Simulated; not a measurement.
# Lattice dynamics of SiO2 (Stishovite, P4_2/mnm)

Task: relax SiO2 (Stishovite, P4_2/mnm), then find its harmonic phonons.

Method: DFT LDA, scalar-relativistic, plane waves, PAW; PAW set soft_1.

**1. The starting structure**

It takes space group P4_2/mnm (No. 136, tetragonal). The conventional cell has a = 4.177 Å, b = 4.177 Å, c = 2.665 Å, α = 90.00°, β = 90.00°, γ = 90.00°. Nearest to Si lie 6 O at 1.76 to 1.81 Å. O has 3 Si at 1.76 to 1.81 Å nearest. Farther neighbours and most contacts between anions are not listed.

**2. Bringing the structure to rest**

The cell and atoms are relaxed, since residual forces and stress would shift the frequencies.

The input, input.yaml:

```yaml
crystal:
  lattice:
    - [4.1773, 0.0, 0.0]
    - [0.0, 4.1773, 0.0]
    - [0.0, 0.0, 2.6652]
  atoms:
    - { symbol: Si, position: [0.0, 0.0, 0.0] }
    - { symbol: Si, position: [0.5, 0.5, 0.5] }
    - { symbol: O, position: [0.3059, 0.3059, 0.0] }
    - { symbol: O, position: [0.1941, 0.8059, 0.5] }
    - { symbol: O, position: [0.6941, 0.6941, 0.0] }
    - { symbol: O, position: [0.8059, 0.1941, 0.5] }
kpoints:
  mp_grid: { grid: [6, 6, 8] }
hamiltonian:
  xc: lda
  pseudopotentials: { kind: paw, paw: { folder: soft_1 }, xc_functional: pbe }
scf:
  occupations: { method: gaussian, width: 0.02 }
output:
  forces: true
  stress: true
  eigenvalues: true
relax:
  adjacent_minimum: "off"
  f_tol: 0.005
  max_steps: 80
  cell: { stress_tol: 0.05 }
```

Run with:

```
$ dft run input.yaml --threads 4 --pin off --max-ram 15360MiB --backend cpu --events-out ev --progress --plain --runs-dir out
```

Numbers of over 12 decimals in the logs are rounded to 6 here.

What it wrote:

```text
Engine: dft, aarch64-unknown-linux-gnu
Pseudopotentials: kind: paw
Pseudopotential: Si, paw, valence charge 4, recommended cutoff 420 eV (normal), soft_1/Si.paw
Pseudopotential: O, paw, valence charge 6, recommended cutoff 420 eV (normal), soft_1/O.paw
Functional definition: SPW92
  exchange = slater_x
  correlation = pw_c
Crystal: 6 atoms, lattice volume = 46.507 Å³
Basis set: ecut = 420 eV, 913 PW (Γ)
Bands: 22, of which v1, the nominal top of the filled ones, is band 16 counted from 1 (15 counted from 0)
Symmetry: 16 space group operations
Space group: P42/mnm (ITA 136), of the structure as read, at distance tolerance 3.6e-5 Å
k-points: 50 of 288
Non-local potential: Si, projectors of the file, l = 0: 2, l = 1: 2, l = 2: 1
Non-local potential: O, projectors of the file, l = 0: 2, l = 1: 2, l = 2: 1
PAW form: soft (Blöchl's): semilocal exchange-correlation on the pseudo side does not see the compensation charge
PAW frozen core: Si, regenerated for the run's functional, and the local potential with it (the file was generated under x = pbe(κ = 0.804, μ = 0.219515), c = pbe(β = 0.066725))
PAW frozen core: O, regenerated for the run's functional, and the local potential with it (the file was generated under x = pbe(κ = 0.804, μ = 0.219515), c = pbe(β = 0.066725))
PAW one-centre angular grid: Si, 110 points (default); XC on 64 Gauss nodes
PAW one-centre angular grid: O, 110 points (default); XC on 64 Gauss nodes
Initial density: superposition of atomic densities (chi_scale 0.1, normalization cell, long waves kept (reshape's long-wave potential 0.00 eV rms))
Initial wavefunctions: pseudopotential atomic-orbital guess
Functional: x = slater, c = lda
SCF iter   1: F=—  HF=-3447.501061 eV  |F-HF|=—  |Δ(HF+E_count)|=         —  Δρ=1.38e-1  dr2=7.05e0  ethr=3.10e-3  ⟨swp⟩=6.1  Hψ=5984  notcnv=0
preconditioner: auto → none  [insulator: Δε(μ)=6.739 eV  Ē_g=19.484 eV  σ=0.020 eV  W_gap=1.00  n_scr=10 (ndim 8)  ℏωp=30.8 eV  f_vac=0.000  D(μ)=0.00/eV (n_scr^D=0)  ε∞_Penn≈3.5]
SCF iter   2: F=—  HF=-3445.622216 eV  |F-HF|=—  |Δ(HF+E_count)|=    1.88e0  Δρ=6.35e-2  dr2=7.08e-1  ethr=3.10e-3  ⟨swp⟩=3.0  Hψ=2725  notcnv=0  defer=86
SCF iter   3: F=—  HF=-3445.442190 eV  |F-HF|=—  |Δ(HF+E_count)|=   1.80e-1  Δρ=2.20e-2  dr2=8.07e-2  ethr=2.21e-3  ⟨swp⟩=2.4  Hψ=2122  notcnv=0  defer=85
SCF iter   4: F=—  HF=-3445.444021 eV  |F-HF|=—  |Δ(HF+E_count)|=   1.83e-3  Δρ=1.71e-3  dr2=4.52e-4  ethr=2.52e-4  ⟨swp⟩=2.0  Hψ=1326  notcnv=0  defer=86
SCF iter   5: F=—  HF=-3445.444213 eV  |F-HF|=—  |Δ(HF+E_count)|=   1.92e-4  Δρ=2.17e-4  dr2=8.43e-6  ethr=1.41e-6  ⟨swp⟩=2.2  Hψ=1724  notcnv=0  defer=86
SCF iter   6: F=—  HF=-3445.444220 eV  |F-HF|=—  |Δ(HF+E_count)|=   6.90e-6  Δρ=3.77e-5  dr2=3.21e-7  ethr=2.64e-8  ⟨swp⟩=2.0  Hψ=1812  notcnv=0  defer=86
SCF iter   7: F=-3445.444220 eV  HF=-3445.444220 eV  |F-HF|=1.24e-8  |Δ(HF+E_count)|=   5.36e-8  Δρ=8.53e-6  dr2=1.75e-8  ethr=3.13e-10  ⟨swp⟩=10.6  Hψ=5605  notcnv=0
SCF 1 converged in 7 iterations: F = -3445.444220 eV  dr2 = 1.75e-8
  greatest PAW one-centre occupation: 0.853 electrons in one spin orbital (limit 2), on the O atom at site 4 (counted from 0), in its partial waves of l = 0
relax step   1: F+E_penalty+E_count = -3445.44421991 eV  Δ(F+E_penalty+E_count) = +0.000e0 eV  max|allowed force component| = 2.827e-2 eV/Å  Δτ_max = 0.0000 Å  P = -3.662 GPa  Ω = 46.507 Å³  (7 SCF iters, dr2 threshold 1.00e-7 eV, accepted)
Crystal: 6 atoms, lattice volume = 46.273 Å³
Initial density: handed on by an earlier stage of this run
Initial wavefunctions: those handed on with the density
iter 1 solved again at ethr=2.38e-6 eV; its pass at ethr=3.10e-3 eV (dr2=7.62e-4 eV) is discarded
SCF iter   1: F=—  HF=-3445.450075 eV  |F-HF|=—  |Δ(HF+E_count)|=         —  Δρ=1.40e-3  dr2=6.61e-4  ethr=2.38e-6  ⟨swp⟩=2.4  Hψ=5869  notcnv=0
preconditioner: auto → none  [insulator: Δε(μ)=5.713 eV  Ē_g=18.671 eV  σ=0.020 eV  W_gap=1.00  n_scr=10 (ndim 8)  ℏωp=30.9 eV  f_vac=0.000  D(μ)=0.00/eV (n_scr^D=0)  ε∞_Penn≈3.7]
SCF iter   2: F=—  HF=-3445.449867 eV  |F-HF|=—  |Δ(HF+E_count)|=   2.08e-4  Δρ=4.93e-4  dr2=6.12e-5  ethr=2.06e-6  ⟨swp⟩=2.0  Hψ=1833  notcnv=0
SCF iter   3: F=—  HF=-3445.449846 eV  |F-HF|=—  |Δ(HF+E_count)|=   2.12e-5  Δρ=1.55e-4  dr2=6.59e-6  ethr=1.91e-7  ⟨swp⟩=2.0  Hψ=1684  notcnv=0
SCF iter   4: F=-3445.449843 eV  HF=-3445.449844 eV  |F-HF|=8.43e-8  |Δ(HF+E_count)|=   2.40e-6  Δρ=3.24e-5  dr2=2.36e-7  ethr=1.87e-9  ⟨swp⟩=3.6  Hψ=4923  notcnv=0
SCF 2 converged in 4 iterations: F = -3445.449843 eV  dr2 = 2.36e-7
  greatest PAW one-centre occupation: 0.854 electrons in one spin orbital (limit 2), on the O atom at site 5 (counted from 0), in its partial waves of l = 0
relax step   2: F+E_penalty+E_count = -3445.44984343 eV  Δ(F+E_penalty+E_count) = -5.624e-3 eV  max|allowed force component| = 1.013e-2 eV/Å  Δτ_max = 0.0003 Å  P = -2.025 GPa  Ω = 46.273 Å³  energy of the carried Pulay correction = +1.224e-3 eV  (4 SCF iters, dr2 threshold 6.00e-7 eV, accepted)
Crystal: 6 atoms, lattice volume = 45.967 Å³
iter 1 solved again at ethr=4.12e-6 eV; its pass at ethr=3.10e-3 eV (dr2=1.32e-3 eV) is discarded
SCF iter   1: F=—  HF=-3445.453905 eV  |F-HF|=—  |Δ(HF+E_count)|=         —  Δρ=1.84e-3  dr2=1.14e-3  ethr=4.12e-6  ⟨swp⟩=2.4  Hψ=5903  notcnv=0
preconditioner: auto → none  [insulator: Δε(μ)=5.822 eV  Ē_g=18.763 eV  σ=0.020 eV  W_gap=1.00  n_scr=10 (ndim 8)  ℏωp=31.0 eV  f_vac=0.000  D(μ)=0.00/eV (n_scr^D=0)  ε∞_Penn≈3.7]
SCF iter   2: F=—  HF=-3445.453553 eV  |F-HF|=—  |Δ(HF+E_count)|=   3.52e-4  Δρ=6.57e-4  dr2=1.08e-4  ethr=3.55e-6  ⟨swp⟩=2.0  Hψ=2002  notcnv=0
SCF iter   3: F=—  HF=-3445.453517 eV  |F-HF|=—  |Δ(HF+E_count)|=   3.52e-5  Δρ=2.11e-4  dr2=1.27e-5  ethr=3.37e-7  ⟨swp⟩=2.0  Hψ=1682  notcnv=0
SCF iter   4: F=-3445.453513 eV  HF=-3445.453513 eV  |F-HF|=1.09e-7  |Δ(HF+E_count)|=   4.53e-6  Δρ=3.80e-5  dr2=3.42e-7  ethr=1.87e-9  ⟨swp⟩=3.6  Hψ=5086  notcnv=0
SCF 3 converged in 4 iterations: F = -3445.453513 eV  dr2 = 3.42e-7
relax step   3: F+E_penalty+E_count = -3445.45351273 eV  Δ(F+E_penalty+E_count) = -3.669e-3 eV  max|allowed force component| = 1.976e-2 eV/Å  Δτ_max = 0.0012 Å  P = +0.052 GPa  Ω = 45.967 Å³  energy of the carried Pulay correction = +2.827e-3 eV  (4 SCF iters, dr2 threshold 6.00e-7 eV, accepted)
[...]
relax step   4: F+E_penalty+E_count = -3445.45359695 eV  Δ(F+E_penalty+E_count) = -8.422e-5 eV  max|allowed force component| = 7.780e-3 eV/Å  Δτ_max = 0.0013 Å  P = -0.025 GPa  Ω = 45.960 Å³  energy of the carried Pulay correction = +2.862e-3 eV  (5 SCF iters, dr2 threshold 4.26e-8 eV, accepted)
[...]
relax step   5: F+E_penalty+E_count = -3445.45360658 eV  Δ(F+E_penalty+E_count) = -9.626e-6 eV  max|allowed force component| = 3.354e-5 eV/Å  Δτ_max = 0.0003 Å  P = -0.001 GPa  Ω = 45.960 Å³  energy of the carried Pulay correction = +2.864e-3 eV  (3 SCF iters, dr2 threshold 8.38e-9 eV, accepted)
[...]
relax step   6: F+E_penalty+E_count = -3445.45092361 eV  Δ(F+E_penalty+E_count) = +2.683e-3 eV  max|allowed force component| = 1.263e-5 eV/Å  Δτ_max = 0.0000 Å  P = -0.111 GPa  Ω = 45.960 Å³  stress off target by 1.43e-1 GPa  SCF on the basis re-selected at this cell (its energy is not comparable with the rows above)  (5 SCF iters)
[...]
relax step   7: F+E_penalty+E_count = -3445.45100864 eV  Δ(F+E_penalty+E_count) = -8.503e-5 eV  max|allowed force component| = 7.854e-5 eV/Å  Δτ_max = 0.0001 Å  P = -0.003 GPa  Ω = 45.945 Å³  energy of the carried Pulay correction = +7.948e-5 eV  (3 SCF iters, dr2 threshold 5.08e-8 eV, accepted)
iter 1 solved again at ethr=1.14e-7 eV; its pass at ethr=3.10e-3 eV (dr2=3.65e-5 eV) is discarded
SCF iter   1: F=—  HF=-3445.450965 eV  |F-HF|=—  |Δ(HF+E_count)|=         —  Δρ=9.80e-6  dr2=2.59e-8  ethr=1.14e-7  ⟨swp⟩=3.0  Hψ=9355  notcnv=0
SCF iter   2: F=—  HF=-3445.450966 eV  |F-HF|=—  |Δ(HF+E_count)|=   1.32e-6  Δρ=4.79e-6  dr2=5.25e-9  ethr=8.11e-11  ⟨swp⟩=2.3  Hψ=1859  notcnv=0
SCF iter   3: F=—  HF=-3445.450966 eV  |F-HF|=—  |Δ(HF+E_count)|=   2.02e-9  Δρ=5.78e-7  dr2=1.19e-10  ethr=1.64e-11  ⟨swp⟩=2.4  Hψ=1907  notcnv=0
SCF iter   4: F=-3445.450966 eV  HF=-3445.450966 eV  |F-HF|=1.27e-11  |Δ(HF+E_count)|=  3.32e-11  Δρ=2.72e-7  dr2=1.72e-11  ethr=1.00e-12  ⟨swp⟩=5.4  Hψ=4188  notcnv=0
SCF 8 converged in 4 iterations: F = -3445.450966 eV  dr2 = 1.72e-11
relax step   8: F+E_penalty+E_count = -3445.45096599 eV  Δ(F+E_penalty+E_count) = +4.265e-5 eV  max|allowed force component| = 7.412e-5 eV/Å  Δτ_max = 0.0000 Å  P = -0.003 GPa  Ω = 45.945 Å³  stress off target by 4.51e-3 GPa  SCF on the basis re-selected at this cell (its energy is not comparable with the rows above)  (4 SCF iters)
basis re-selected at this cell: Δ(F+E_penalty+E_count) = +4.265e-5 eV, ΔP = -0.000 GPa vs the last step (what re-selecting the basis moved, of the pressure what is left beyond the Pulay correction that the steps carried, after the strain that the cell walked since its last selection, with what the two solves' SCF thresholds leave and, on support functions, any second-order correction that the steps lacked; it is no m [...]
SCF converged after 4 iterations
Free energy (F): -3445.450966 eV
Harris-Foulkes:  -3445.450966 eV  (|F-HF|=1.27e-11)
Internal energy: -3445.450966 eV  (E = F + TS)
E sigma→0 (E₀):  -3445.450966 eV
Fermi energy:    13.379681 eV
--- Per-component energies (eV) ---
  E_band       = 61.425904
  E_kinetic    = 785.185102
  E_local      = -1194.695878  (includes V_loc(G=0)·N_el)
  E_nonlocal   = 260.778806
  E_hartree    = 433.020881
  E_xc         = -400.453635
  E_vxc        = -467.687289  (∫ρ·V_xc dr)
  E_paw        = -1581.936187  (= ΣΔE_a)
  E_vpaw       = -188.200003  (= ΣTr[D̂ρ^β])
  E_aug_tail   = 0.003252  (compensation charges beyond the density's cutoff)
  E_ewald      = -1747.909654
  E_core_change = 0.556347  (= ΣΔE_core)
  E_smearing   = -0.000000  (= −TS)
  E_closure    = 0.000000  (closes the sum)
  Σ components = -3445.450966   (vs F -3445.450966, Δ=0.00e0)
--- Forces (eV/Å), atoms counted from 1 ---
  atom   1  Si     0.00000000     0.00000000     0.00000000
  atom   2  Si    -0.00000000    -0.00000000    -0.00000000
  atom   3  O      0.00007412     0.00007412     0.00000000
  atom   4  O     -0.00007412     0.00007412    -0.00000000
  atom   5  O     -0.00007412    -0.00007412    -0.00000000
  atom   6  O      0.00007412    -0.00007412     0.00000000
  max |Σ_I F_I| component: 1.73e-18 eV/Å
--- Stress (GPa, compression-positive) ---
       -0.002432      -0.000000       0.000000
       -0.000000      -0.002432      -0.000000
        0.000000      -0.000000      -0.004513
  P = ⅓ Tr σ = -0.0031 GPa (-0.031 kbar)
--- Band table (eV; the first three rows and the last of 50) ---
  k-point 0: bands = [... 12 lower, 7.9148, 9.5627, 9.5627, 10.4718, 16.2876, 16.9495, 18.8657, 18.8657, ... 2 higher]
  k-point 1: bands = [... 12 lower, 7.2201, 9.4050, 9.4050, 10.2699, 16.9884, 18.0664, 19.7597, 19.7597, ... 2 higher]
  k-point 2: bands = [... 12 lower, 6.0503, 8.9100, 8.9100, 9.6298, 18.0512, 20.2207, 20.4667, 21.6495, ... 2 higher]
  k-point 49: bands = [... 12 lower, 8.6735, 8.6735, 8.8679, 8.8679, 17.6709, 17.6709, 21.3595, 21.3595, ... 2 higher]
--- Relaxed structure (6 steps of the walk, 6 accepted, 2 SCFs on fresh bases) ---
  F+E_penalty+E_count = -3445.45096599 eV   max|allowed force component| = 7.412e-5 eV/Å   (the final SCF, on the basis selected at the relaxed cell)
  cell:  # Å, volume = 45.9446 Å³
    - [4.154949, 0, 0]
    - [0, 4.154949, 0]
    - [0, 0, 2.661360]
  atoms:
    - { symbol: Si, position: [0, 0, 0] }
    - { symbol: Si, position: [0.5, 0.5, 0.5] }
    - { symbol: O, position: [0.305571, 0.305571, 0] }
    - { symbol: O, position: [0.194429, 0.805571, 0.5] }
    - { symbol: O, position: [0.694429, 0.694429, 0] }
    - { symbol: O, position: [0.805571, 0.194429, 0.5] }
```

The job ended after 5.5 s (4 threads of Arm Neoverse V2, shared host; peak memory 0.34 GiB).

The steps of the relaxation:

```
step  energy less that of the first step (eV)  largest force component (eV/Å)  pressure (GPa)  volume (Å³)
   1                                   0.0000                          0.0283           -3.66        46.51
   2                                  -0.0056                          0.0101           -2.02        46.27
   3                                  -0.0093                          0.0198            0.05        45.97
   4                                  -0.0094                          0.0078           -0.03        45.96
   5                                  -0.0094                          0.0000            0.00        45.96
  6*                                  -0.0067                          0.0000           -0.11        45.96
   7                                  -0.0068                          0.0001            0.00        45.94
  8*                                  -0.0067                          0.0001            0.00        45.94
```

Relaxation steps marked * repeat the geometry before them on a plane-wave basis chosen anew for their cell, so energy and pressure can jump there.

Forces are held to the 16 operations that the run works with; a distortion that breaks them can't arise in this run.

```
conventional cell, symmetrised  before  after  change
                         a (Å)   4.177  4.155  -0.5 %
                         b (Å)   4.177  4.155  -0.5 %
                         c (Å)   2.665  2.661  -0.1 %
              volume (Å³/atom)    7.75   7.66  -1.2 %
```

The relaxed structure:

```xyz
6
Lattice="4.1549 0.0000 0.0000 0.0000 4.1549 0.0000 0.0000 0.0000 2.6614" Properties=species:S:1:pos:R:3 pbc="T T T"
Si    0.0000    0.0000    0.0000
Si    2.0775    2.0775    1.3307
O     1.2696    1.2696    0.0000
O     0.8078    3.3471    1.3307
O     2.8853    2.8853    0.0000
O     3.3471    0.8078    1.3307
```

A gap read on the k-mesh alone can miss the band edges.

Numbers from this step:

```yaml
pressure: -0.003125 GPa
gap_on_the_k_mesh: 5.816 eV
volume_per_atom: 7.657 Å³
direct_gap_on_mesh: 5.816 eV
```

In this step the volume went from 7.75 to 7.66 Å³/atom.

**3. Relaxing to small forces for the phonons**

Phonons need a cell at rest on their own settings, so the relaxation is repeated with tight tolerances on forces and stress, using the mesh and the filling of the phonon run that follows.

input.yaml, the sections that differ from step 2:

```yaml
crystal:
  lattice:
    - [4.1549487316, 0.0, 0.0]
    - [0.0, 4.1549487316, 0.0]
    - [0.0, 0.0, 2.6613598964]
  atoms:
    - { symbol: Si, position: [0.0, 0.0, 0.0] }
    - { symbol: Si, position: [0.5, 0.5, 0.5] }
    - { symbol: O, position: [0.3055705743, 0.3055705743, 0.0] }
    - { symbol: O, position: [0.1944294257, 0.8055705743, 0.5] }
    - { symbol: O, position: [0.6944294257, 0.6944294257, 0.0] }
    - { symbol: O, position: [0.8055705743, 0.1944294257, 0.5] }
scf:
  occupations: { method: fixed }
relax:
  adjacent_minimum: "off"
  f_tol: 0.001
  max_steps: 60
  cell: { stress_tol: 0.01 }
# kpoints, hamiltonian, output: as in step 2
```

What it wrote:

```text
[...]
Crystal: 6 atoms, lattice volume = 45.945 Å³
Basis set: ecut = 420 eV, 913 PW (Γ)
Bands: 22, of which v1, the nominal top of the filled ones, is band 16 counted from 1 (15 counted from 0)
Symmetry: 16 space group operations
[...]
k-points: 50 of 288
[...]
cell:  # Å, volume = 45.9446 Å³
    - [4.1549487316, 0.0, 0.0]
    - [0.0, 4.1549487316, 0.0]
    - [0.0, 0.0, 2.6613598964]
  atoms:
    - { symbol: Si, position: [0.0, 0.0, 0.0] }
    - { symbol: Si, position: [0.5, 0.5, 0.5] }
    - { symbol: O, position: [0.3055705743, 0.3055705743, 0.0] }
    - { symbol: O, position: [0.1944294257, 0.805571, 0.5] }
    - { symbol: O, position: [0.6944294257, 0.6944294257, 0.0] }
    - { symbol: O, position: [0.805571, 0.1944294257, 0.5] }
[key lines of the parts left out:]
SCF converged after 5 iterations
Free energy (F): -3445.450966 eV
Fermi energy:    10.471775 eV
P = ⅓ Tr σ = -0.0032 GPa (-0.032 kbar)
```

It took 1.6 s on 4 threads; peak memory 0.33 GiB.

Little changed from the start: no atom moved by 0.005 Å and no cell edge by 0.1 %.

Numbers from this step:

```
pressure : -0.003152 GPa
```

The largest force component left is 0.074 meV/Å and the pressure is -0.003 GPa, within the tolerances set. The cell now holds 7.66 Å³/atom.

(Part 1 of 3 ends here.)

[Logs are printed without paths, hosts, clocks, repeated set-up lines and the standing remarks that a program may print on its own settings, such as how far it seeks lower states.]

[Hosts, paths, dates, database ids (printed as entryN), source tags and the programs' standing remarks are cut or masked in the printed files.]
